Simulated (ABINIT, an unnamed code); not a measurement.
# Do two plane-wave codes agree on CdBr2 (P6_3mc)?, part 2 of 2

Wanted: a cross-check of GW on CdBr2 (P6_3mc) between programs and kinds of potentials.

ABINIT 10.8.3 and the unnamed code; LDA and many-body steps on it, plane waves. Known limits of the many-body steps: not at the basis limit; no spin-orbit coupling; coarse k mesh.

So far. Step 3 (Screening, 3×3×1 mesh, 197 bands, screening to 141.5 eV): Local fields lower ε∞ by 12 %. On a Γ-centred mesh this coarse the value itself is usually too large, while a short band sum pulls it down. Step 4 (ABINIT, norm-conserving, Godby-Needs plasmon pole): The gap on the mesh goes from 2.53 eV to 4.29 eV, a correction of +1.76 eV.

The database entry behind the starting cell has ideal inner coordinates that were not refined, so it need not match the best structure at ambient conditions.

## (6) ABINIT, norm-conserving, contour deformation

This step: G0W0 on LDA, plane waves, norm-conserving pseudopotentials.

Contents of run.abi:

```
acell 3*1.0 Angstrom
rprim 
  3.985000000011 -0.000000000003 0.000000000000
  -1.992500000003 3.451111234092 0.000000000000
  0.000000000000 0.000000000000 12.561000000000
ntypat 2
znucl 48 35
natom 6
typat 1 1 2 2 2 2
xred 
  0.333333333333 0.666666666667 0.375000000000
  0.666666666667 0.333333333333 0.875000000000
  0.333333333333 0.666666666667 0.000000000000
  0.666666666667 0.333333333333 0.500000000000
  0.000000000000 0.000000000000 0.250000000000
  0.000000000000 0.000000000000 0.750000000000
pp_dirpath "pseudos"
pseudos "Cd.upf, Br.upf"
ecut 47
ngkpt 3 3 1
nshiftk 1
shiftk 0 0 0
kptopt 1
chksymbreak 0
istwfk *1
occopt 1
irdwfk 1
optdriver 4
nband 197
gwcalctyp 2
ecutsigx 47
symsigma 1
nkptgw 1
kptgw 
  0.0000000000 0.0000000000 0.0000000000
bdgw 
  33 36
ecuteps 5.2
irdscr 1
indata_prefix "in"
outdata_prefix "out"
tmpdata_prefix "tmp"
```

Command:

```
> OMP_NUM_THREADS=1 mpirun -n 4 abinit run.abi > log
```

Numbers of over 12 decimals in the logs are rounded to 6 here.

The program printed:

```text
.Version 10.8.3 of ABINIT. v10.8.2 released Aug 2026.

 Symmetries : space group P6_3 m c (#186); Bravais hP (primitive hexag.)
[... echo of the input left out ...]
== DATASET  1 ==================================================================
-   mpi_nproc: 4, omp_nthreads: 1 (-1 if OMP is not activated)

--- !DatasetInfo
iteration_state: {dtset: 1, }
dimensions: {natom: 6, nkpt: 3, mband: 197, nsppol: 1, nspinor: 1, nspden: 1, mpw: 18043, }
cutoff_energies: {ecut:  47.0, pawecutdg:  -1.0, }
electrons: {nelect:   6.80000000E+01, charge:   0.00000000E+00, occopt:   1.00000000E+00, tsmear:   1.00000000E-02, }

 SIGMA: Calculation of the GW corrections

 Based on a program developped by R.W. Godby, V. Olevano, G. Onida, and L. Reining.
 Incorporated in ABINIT by V. Olevano, G.-M. Rignanese, and M. Torrent.
.Using double precision arithmetic ; gwpc =  8

[... cell and pseudopotentials left out ...]
--------------------------------------------------------------------------------

 ==== K-mesh for the wavefunctions ====
 Number of points in the irreducible wedge :     3
[... list of points left out ...]
 Together with 12 symmetry operations and time-reversal symmetry
 yields     9 points in the full Brillouin Zone.

 ==== Q-mesh for screening function ====
 Number of points in the irreducible wedge :     3
[... list of points left out ...]
 Together with 12 symmetry operations and time-reversal symmetry
 yields     9 points in the full Brillouin Zone.

 vcoul_init : cutoff-mode = AUXILIARY_FUNCTION
 q-points for optical limit:   1
     1)      0.000010    0.000020    0.000030
 setmesh: FFT mesh size selected  =    45x   45x  150
          total number of points  =       303750

 Number of electrons calculated from density =   68.0000; Expected =   68.0000
[...]
number of symmetry operations                      12
 number of k-points in BZ                            9
 number of q-points in BZ                            9
 number of frequencies for dSigma/dE                 9
 frequency step for dSigma/dE [eV]                0.25
 number of omega for Sigma on real axis              0
 max omega for Sigma on real axis  [eV]           0.00
 zcut for avoiding poles [eV]                     0.10

 EPSILON^-1 parameters (SCR file):
 dimension of the eps^-1 matrix on file            649
 dimension of the eps^-1 matrix used               649
 number of plane-waves for wavefunctions         18043
 number of bands                                   197
 number of q-points in IBZ                           3
 number of frequencies                              24
 number of real frequencies                         16
 number of imag frequencies                          8

 matrix elements of self-energy operator (all in [eV])

 Perturbative Calculation

--- !SelfEnergy_ee
iteration_state: {dtset: 1, }
kpoint     : [   0.000,    0.000,    0.000, ]
spin       : 1
KS_gap     :    2.527
QP_gap     :    4.198
Delta_QP_KS:    1.671
data: !SigmaeeData |
     Band     E0 <VxcDFT>   SigX SigC(E0)      Z dSigC/dE  Sig(E)    E-E0       E
       33   1.953 -14.386 -18.109   2.744   0.753  -0.328 -15.123  -0.737   1.215
       33   0.000   0.000   0.000   0.000   0.000   0.000   0.000   0.000   0.000
       34   1.953 -14.386 -18.109   2.744   0.753  -0.328 -15.123  -0.737   1.215
[...]
36   5.830 -12.769  -8.237  -3.242   0.786  -0.272 -11.755   1.014   6.844
       36   0.000   0.000   0.000   0.001   0.000   0.000   0.001   0.001   0.001

== END DATASET(S) ==============================================================
================================================================================

 -outvars: echo values of variables after computation  --------
           etotal      0.0000000000E+00
            nband         197
             nkpt           3
          spgroup         186
 [... the other variables as echoed above ...]

 Calculation completed.
```

This step gave:

- G0W0 gap on the points computed: 4.198 eV
- starting gap on the mesh: 2.527 eV
- k of the valence top: 0, 0, 0
- k of the conduction bottom: 0, 0, 0
- Z at the valence top: 0.753
- Z at the conduction bottom: 0.803
- least direct G0W0 gap on the computed points: 4.198 eV

Against G0W0 in ABINIT (3×3×1 mesh, 197 bands, screening to 141.5 eV, Godby-Needs plasmon pole), the gap moves by −0.088 eV.

## (7) the unnamed code, norm-conserving, Godby-Needs plasmon pole

This step: unnamed code; G0W0 on LDA, plane waves, norm-conserving pseudopotentials.

Now the one-shot GW correction: screening in the RPA, then the self-energy of the levels asked for.

Contents of input.yaml:

```yaml
crystal:
  lattice:
    - [3.985, 0.0, 0.0]
    - [-1.9925, 3.4511112341, 0.0]
    - [0.0, 0.0, 12.561]
  atoms:
    - { symbol: Cd, position: [0.3333333333, 0.6666666667, 0.375] }
    - { symbol: Cd, position: [0.6666666667, 0.3333333333, 0.875] }
    - { symbol: Br, position: [0.3333333333, 0.6666666667, 0.0] }
    - { symbol: Br, position: [0.6666666667, 0.3333333333, 0.5] }
    - { symbol: Br, position: [0.0, 0.0, 0.25] }
    - { symbol: Br, position: [0.0, 0.0, 0.75] }
kpoints:
  mp_grid: { grid: [3, 3, 1] }
hamiltonian:
  xc: lda
  pseudopotentials: { kind: nc, accuracy: standard }
scf:
  occupations: { method: fixed }
gw:
  n_empty_bands: 163
  ecut_chi: 141.5
  qp_bands: [v2, c2]
  qp_kpoints: [[0.0, 0.0, 0.0]]
  screening: { model: godby_needs }
  pair_densities: pseudo
  plasmon_pole_fit_frequency: 23.2973
basis:
  ecutwfc: 1278.94
```

Command:

```
> dft run input.yaml --threads 4 --pin off --max-ram 14745MiB --backend cpu --events-out ev --progress --plain --runs-dir out
```

The program printed:

```text
Warning: basis.ecutwfc = 1278.94 eV is below the records' recommended 1387.780699 eV, and the density's cutoff is lower with it unless basis.ecutrho_ratio is high enough to keep the records' density cutoff: compare with a run at a higher cutoff
Engine: dft, x86_64-unknown-linux-gnu
Pseudopotentials: kind: nc
Pseudopotential: Cd, nc, valence charge 20, recommended cutoff 1387.780699 eV (normal), Cd.nc.paw (PseudoDojo's, or run here from an input of PseudoDojo's; its table is named by hamiltonian.pseudopotentials.accuracy)
Pseudopotential: Br, nc, valence charge 7, recommended cutoff 598.650497 eV (normal), Br.nc.paw (PseudoDojo's, or run here from an input of PseudoDojo's; its table is named by hamiltonian.pseudopotentials.accuracy)
Functional definition: SPW92
  exchange = slater_x
  correlation = pw_c
Crystal: 6 atoms, lattice volume = 172.747 Å³
Basis set: ecut = 1278.94 eV, 18043 PW (Γ)
Bands: 41, of which v1, the nominal top of the filled ones, is band 34 counted from 1 (33 counted from 0)
Symmetry: 12 space group operations
Space group: P63mc (ITA 186), of the structure as read, at distance tolerance 5.6e-5 Å
k-points: 3 of 9
Non-local potential: Cd, projectors of the file, l = 0: 2, l = 1: 2, l = 2: 2
Non-local potential: Br, projectors of the file, l = 0: 2, l = 1: 2, l = 2: 2
Initial density: superposition of atomic densities (chi_scale 0.1, normalization cell, long waves kept (reshape's long-wave potential 0.18 eV rms))
Initial wavefunctions: pseudopotential atomic-orbital guess
Functional: x = slater, c = lda
SCF iter   1: F=—  HF=-11265.504288 eV  |F-HF|=—  |Δ(HF+E_count)|=         —  Δρ=6.56e-2  dr2=1.08e1  ethr=3.10e-3  ⟨swp⟩=5.3  Hψ=510  notcnv=0  defer=15
preconditioner: auto → Resta (q_TF=auto, 2.336 Å⁻¹)  ε∞=3.7  [insulator: Δε(μ)=1.932 eV  Ē_g=12.481 eV  n_scr=38 (ndim 8)  ℏωp=20.4 eV  f_vac=0.063  ε∞_Penn≈3.7]
SCF iter   2: F=—  HF=-11262.321164 eV  |F-HF|=—  |Δ(HF+E_count)|=    3.18e0  Δρ=1.46e-2  dr2=5.38e-1  ethr=3.10e-3  ⟨swp⟩=3.0  Hψ=257  notcnv=0  defer=15
SCF iter   3: F=—  HF=-11262.152778 eV  |F-HF|=—  |Δ(HF+E_count)|=   1.68e-1  Δρ=5.77e-3  dr2=4.76e-2  ethr=7.91e-4  ⟨swp⟩=2.7  Hψ=155  notcnv=0  defer=15
SCF iter   4: F=—  HF=-11262.136040 eV  |F-HF|=—  |Δ(HF+E_count)|=   1.67e-2  Δρ=1.25e-3  dr2=2.42e-3  ethr=7.00e-5  ⟨swp⟩=3.0  Hψ=241  notcnv=0  defer=15
SCF iter   5: F=—  HF=-11262.135684 eV  |F-HF|=—  |Δ(HF+E_count)|=   3.55e-4  Δρ=3.49e-4  dr2=1.73e-4  ethr=3.57e-6  ⟨swp⟩=2.0  Hψ=219  notcnv=0  defer=15
SCF iter   6: F=—  HF=-11262.135766 eV  |F-HF|=—  |Δ(HF+E_count)|=   8.20e-5  Δρ=4.22e-5  dr2=4.10e-6  ethr=2.54e-7  ⟨swp⟩=2.3  Hψ=213  notcnv=0  defer=15
SCF iter   7: F=—  HF=-11262.135771 eV  |F-HF|=—  |Δ(HF+E_count)|=   4.22e-6  Δρ=9.85e-6  dr2=2.62e-7  ethr=6.03e-9  ⟨swp⟩=2.0  Hψ=174  notcnv=0  defer=15
SCF iter   8: F=-11262.135771 eV  HF=-11262.135771 eV  |F-HF|=4.70e-9  |Δ(HF+E_count)|=   2.79e-7  Δρ=2.39e-6  dr2=1.01e-8  ethr=1.47e-10  ⟨swp⟩=13.0  Hψ=550  notcnv=0
SCF 1 converged in 8 iterations: F = -11262.135771 eV  dr2 = 1.01e-8
NSCF: frozen V_eff on 3 k-points
G₀W₀ screening: q 1/3
[... further progress lines ...]
NSCF: frozen V_eff on 1 k-points
NSCF: frozen V_eff on 1 k-points
[...]
SCF converged after 8 iterations
Free energy (F): -11262.135771 eV
Harris-Foulkes:  -11262.135771 eV  (|F-HF|=4.70e-9)
Internal energy: -11262.135771 eV  (E = F + TS)
E sigma→0 (E₀):  -11262.135771 eV
Fermi energy:    4.029809 eV
--- Per-component energies (eV) ---
  E_band       = -1148.037554
  E_kinetic    = 3821.165873
  E_local      = -12874.772662  (includes V_loc(G=0)·N_el)
  E_nonlocal   = 455.108269
  E_hartree    = 4497.279009
  E_xc         = -1872.273659
  E_vxc        = -1544.099438  (∫ρ·V_xc dr)
  E_ewald      = -5288.642602
  E_smearing   = -0.000000  (= −TS)
  E_closure    = 0.000000  (closes the sum)
  Σ components = -11262.135771   (vs F -11262.135771, Δ=0.00e0)
--- Band table (eV) ---
  k-point 0: bands = [... 30 lower, 3.8919, 3.8919, 4.0298, 4.0298, 6.5361, 7.8892, 9.0732, 9.1300, ... 3 higher]
  k-point 1: bands = [... 30 lower, 3.2650, 3.7205, 3.9359, 3.9915, 7.6612, 8.0439, 9.6392, 10.3468, ... 3 higher]
  k-point 2: bands = [... 30 lower, 3.1093, 3.4878, 3.4878, 3.8849, 8.2159, 8.2159, 10.7517, 11.1292, ... 3 higher]
--- G₀W₀: ω_p = 23.2973 eV, 9 q-points, 163 empty bands' worth ---
  eigenvalues of the whole cell's RPA ε∞ on this k-mesh (on a slab, of 1 + 4πα/V) = 4.1547, 5.3950, 5.3950; static W/v taken at q = 0 is 0.198749
  GN-PPA: 795242/3945895 pairs with Re ω̃² < 0 across q-mesh
  bands read: the sum over 197 bands ends inside a degenerate multiplet in 1 slot, whose members it reads at an even weight; the widest, k=2: bands 197 to 198 (counted from 1) at 1/2 each
    ik  band        ε_KS         Σx   Σc(E_QP)       V_xc       Z   E_QP_lin       E_QP  E_QP is
     0    33      4.0298   -18.1571     2.9724   -14.3698  0.7911     3.2100     3.2150  root
     0    34      4.0298   -18.1571     2.9724   -14.3698  0.7911     3.2100     3.2150  root
     0    35      6.5361    -6.8046    -3.4331   -11.1951  0.8227     7.4984     7.4935  root
     0    36      7.8892    -8.2494    -3.4532   -12.7736  0.8124     8.9666     8.9602  root
```

It took 18 s on 4 threads; peak memory 2.5 GiB; 67 s of CPU time.

In the SCF lines HF is the Harris–Foulkes energy and dr2 the Hartree energy of the density residual, in eV; the loop may stop once dr2 is under the threshold and the program's other checks hold. Hψ counts applications of the Hamiltonian.

This step gave:

```yaml
g0w0_gap_on_the_points_computed: 4.279 eV
starting_gap_on_the_mesh: 2.506 eV
z_at_the_valence_top: 0.7911
z_at_the_conduction_bottom: 0.8227
k_of_the_valence_top: 0, 0, 0
k_of_the_conduction_bottom: 0, 0, 0
gap_by_the_linearised_equation: 4.288 eV
```

Against G0W0 in ABINIT (3×3×1 mesh, 197 bands, screening to 141.5 eV, Godby-Needs plasmon pole), the gap moves by −0.007 eV.

## (8) the unnamed code, PAW, contour deformation

This step: G0W0 on LDA, plane waves, PAW.

input.yaml: that of step 7 with these lines changed.

```diff
@@ -16,3 +16,2 @@
   xc: lda
-  pseudopotentials: { kind: nc, accuracy: standard }
 scf:
@@ -24,6 +23,2 @@
   qp_kpoints: [[0.0, 0.0, 0.0]]
-  screening: { model: godby_needs }
-  pair_densities: pseudo
-  plasmon_pole_fit_frequency: 23.2973
-basis:
-  ecutwfc: 1278.94
+  screening: { model: contour_deformation }
```

The program printed:

```text
[...]
Crystal: 6 atoms, lattice volume = 172.747 Å³
Basis set: ecut = 420 eV, 3401 PW (Γ)
Bands: 41, of which v1, the nominal top of the filled ones, is band 34 counted from 1 (33 counted from 0)
Symmetry: 12 space group operations
[...]
k-points: 3 of 9
[...]
SCF iter   1: F=—  HF=-27015.880737 eV  |F-HF|=—  |Δ(HF+E_count)|=         —  Δρ=6.25e-3  dr2=4.18e-2  ethr=1.77e-3  ⟨swp⟩=5.3  Hψ=433  notcnv=0  defer=15
[...]
SCF iter   7: F=-27015.866848 eV  HF=-27015.866848 eV  |F-HF|=2.88e-9  |Δ(HF+E_count)|=   2.29e-8  Δρ=2.63e-6  dr2=1.65e-8  ethr=1.47e-10  ⟨swp⟩=12.0  Hψ=552  notcnv=0
SCF 1 converged in 7 iterations: F = -27015.866848 eV  dr2 = 1.65e-8
[...]
NSCF: frozen V_eff on 3 k-points
G₀W₀ screening: q 1/3
[... further progress lines ...]
[...]
SCF converged after 7 iterations
Free energy (F): -27015.866848 eV
[...]
Internal energy: -27015.866848 eV  (E = F + TS)
E sigma→0 (E₀):  -27015.866848 eV
Fermi energy:    3.980593 eV
[...]
--- Band table (eV) ---
  k-point 0: bands = [... 30 lower, 3.8426, 3.8426, 3.9806, 3.9806, 6.4884, 7.8421, 9.0236, 9.0784, ... 3 higher]
  k-point 1: bands = [... 30 lower, 3.2154, 3.6712, 3.8864, 3.9423, 7.6133, 7.9960, 9.5893, 10.2952, ... 3 higher]
  k-point 2: bands = [... 30 lower, 3.0593, 3.4380, 3.4380, 3.8354, 8.1685, 8.1685, 10.7006, 11.0778, ... 3 higher]
--- G₀W₀: contour deformation, 6 samples at zero and on the imaginary axis and 1 off it, 9 q-points, 163 empty bands' worth ---
[...]
0    33      3.9806   -21.6025     2.9154   -18.2017  0.7606     3.4907     3.4952  root
     0    34      3.9806   -21.6025     2.9154   -18.2017  0.7606     3.4907     3.4952  root
     0    35      6.4884    -9.1351    -3.5206   -13.7598  0.8036     7.6103     7.5923  root
     0    36      7.8421   -11.1271    -3.5940   -15.9532  0.7901     9.1005     9.0741  root
```

The job ended after 8.7 s (4 threads; peak memory 0.95 GiB; 29 s of CPU time).

Numbers from this step:

```yaml
g0w0_gap_on_the_points_computed: 4.097 eV
starting_gap_on_the_mesh: 2.508 eV
z_at_the_valence_top: 0.7606
z_at_the_conduction_bottom: 0.8036
k_of_the_valence_top: 0, 0, 0
k_of_the_conduction_bottom: 0, 0, 0
gap_by_the_linearised_equation: 4.120 eV
```

Against G0W0 in ABINIT (3×3×1 mesh, 197 bands, screening to 141.5 eV, contour deformation), the gap moves by −0.101 eV.

## (9) the unnamed code, norm-conserving, contour deformation

This step: G0W0 on LDA, plane waves, norm-conserving pseudopotentials.

input.yaml: that of step 8 with these lines changed.

```diff
@@ -16,2 +16,3 @@
   xc: lda
+  pseudopotentials: { kind: nc, accuracy: standard }
 scf:
@@ -24 +25,4 @@
   screening: { model: contour_deformation }
+  pair_densities: pseudo
+basis:
+  ecutwfc: 1278.94
```

The program printed:

```text
[...]
Crystal: 6 atoms, lattice volume = 172.747 Å³
Basis set: ecut = 1278.94 eV, 18043 PW (Γ)
Bands: 41, of which v1, the nominal top of the filled ones, is band 34 counted from 1 (33 counted from 0)
Symmetry: 12 space group operations
[...]
k-points: 3 of 9
[...]
k-point 2: bands = [... 30 lower, 3.1093, 3.4878, 3.4878, 3.8849, 8.2159, 8.2159, 10.7517, 11.1292, ... 3 higher]
[...]
0    33      4.0298   -18.1571     2.9941   -14.3698  0.7593     3.2236     3.2367  root
     0    34      4.0298   -18.1571     2.9941   -14.3698  0.7593     3.2236     3.2367  root
     0    35      6.5361    -6.8046    -3.4749   -11.1951  0.8030     7.4634     7.4517  root
     0    36      7.8892    -8.2494    -3.5268   -12.7736  0.7893     8.9030     8.8866  root
[key lines of the parts left out:]
SCF converged after 8 iterations
Free energy (F): -11262.135771 eV
Fermi energy:    4.029809 eV
```

Elapsed: 19 s, on 4 threads; peak memory 2.5 GiB; 70 s of CPU time.

Numbers from this step:

| Quantity | Value |
| --- | --- |
| G0W0 gap on the points computed | 4.215 eV |
| starting gap on the mesh | 2.506 eV |
| k of the valence top | 0, 0, 0 |
| k of the conduction bottom | 0, 0, 0 |
| gap by the linearised equation | 4.240 eV |

Against G0W0 in ABINIT (3×3×1 mesh, 197 bands, screening to 141.5 eV, contour deformation), the gap moves by +0.017 eV.

## (10) Side by side

Times are wall times on the hardware named with each run, good to a factor of about two.

| run | mesh | bands | screening cutoff (eV) | DFT gap (eV) | gap on the mesh (eV) | direct (eV) | ε∞ used | time |
| --- | --- | --- | --- | --- | --- | --- | --- | --- |
| ABINIT, norm-conserving, Godby-Needs plasmon pole | 3×3×1 | 197 | 141.5 | 2.527 | 4.286 | 4.286 | 5.37 | - |
| ABINIT, norm-conserving, contour deformation | 3×3×1 | 197 | 141.5 | 2.527 | 4.198 | 4.198 | 5.49 | - |
| unnamed code, norm-conserving, Godby-Needs plasmon pole | 3×3×1 | 197 | 141.5 | 2.506 | 4.279 | - | 4.98 | 18 s |
| unnamed code, PAW, contour deformation | 3×3×1 | 197 | 141.5 | 2.508 | 4.097 | - | 4.99 | 8.7 s |
| unnamed code, norm-conserving, contour deformation | 3×3×1 | 197 | 141.5 | 2.506 | 4.215 | - | 4.98 | 19 s |

## (11) What came out

| Item | Value |
| --- | --- |
| ABINIT, norm-conserving, Godby-Needs plasmon pole | 4.286 eV |
| ABINIT, norm-conserving, contour deformation | 4.198 eV |
| unnamed code, norm-conserving, Godby-Needs plasmon pole | 4.279 eV |
| unnamed code, PAW, contour deformation | 4.097 eV |
| unnamed code, norm-conserving, contour deformation | 4.215 eV |
| known limits | not at the basis limit; no spin-orbit coupling; coarse k mesh |

unnamed code, norm-conserving, Godby-Needs plasmon pole lies −0.007 eV from ABINIT, norm-conserving, Godby-Needs plasmon pole; the starts differ by −0.021 eV and the shifts by +0.013 eV. The unnamed code solves the quasiparticle equation for its root while ABINIT linearises it; linearised, the unnamed code gives 4.288 eV, +0.002 eV from ABINIT. The unnamed code, PAW, contour deformation lies −0.101 eV from ABINIT, norm-conserving, contour deformation; the starts differ by −0.019 eV and the shifts by −0.082 eV. The unnamed code solves the quasiparticle equation for its root while ABINIT linearises it; linearised, the unnamed code gives 4.120 eV, −0.078 eV from ABINIT. The unnamed code, norm-conserving, contour deformation lies +0.017 eV from ABINIT, norm-conserving, contour deformation; the starts differ by −0.021 eV and the shifts by +0.038 eV. The unnamed code solves the quasiparticle equation for its root while ABINIT linearises it; linearised, the unnamed code gives 4.240 eV, +0.042 eV from ABINIT. Rows with PAW differ in potentials and in the treatment of core-valence exchange; only pairs with norm-conserving files and the same frequency model test the programs themselves. The unnamed code builds its density on the GW mesh itself and its time holds the whole chain; ABINIT read a density from a denser mesh. Bands and cutoff are finite, so the gap is not at the basis limit. The miss can reach some tenths of an eV and take either sign; the mesh is an error of its own. In the G0W0 runs levels were corrected at 1 k point alone, so a gap called «on the mesh» is the least over those, and an edge elsewhere would be missed. The 3×3×1 mesh is coarse for this cell (its supercell is 12 Å along the shortest edge). The RPA ε∞ on it, from the LDA start, is 4.15 and 5.39; such meshes misread the long-range screening, most where the gap is narrow. The many-body steps are scalar-relativistic: spin-orbit coupling is not in them.

[Paths, hosts, dates, memory and timing lines, banners, echoed tables and standing remarks are left out of the program output.]

[Logs are printed without paths, hosts, clocks, repeated set-up lines and the standing remarks that a program may print on its own settings, such as how far it seeks lower states.]

[Runs of the session that timed out or met a known fault of the program may be left out.]

[Hosts, paths, dates, database ids (printed as entryN), source tags and the programs' standing remarks are cut or masked in the printed files.]

[G0W0 gaps are taken among the corrected bands and points alone; a level outside them can change the order at an edge.]

[Where the unnamed code stands beside ABINIT at settings called matched, ABINIT's density can come from a denser mesh and the files from another edition; pairs whose starting gaps differed by over 0.03 eV were left out, so agreement reads better than it is.]
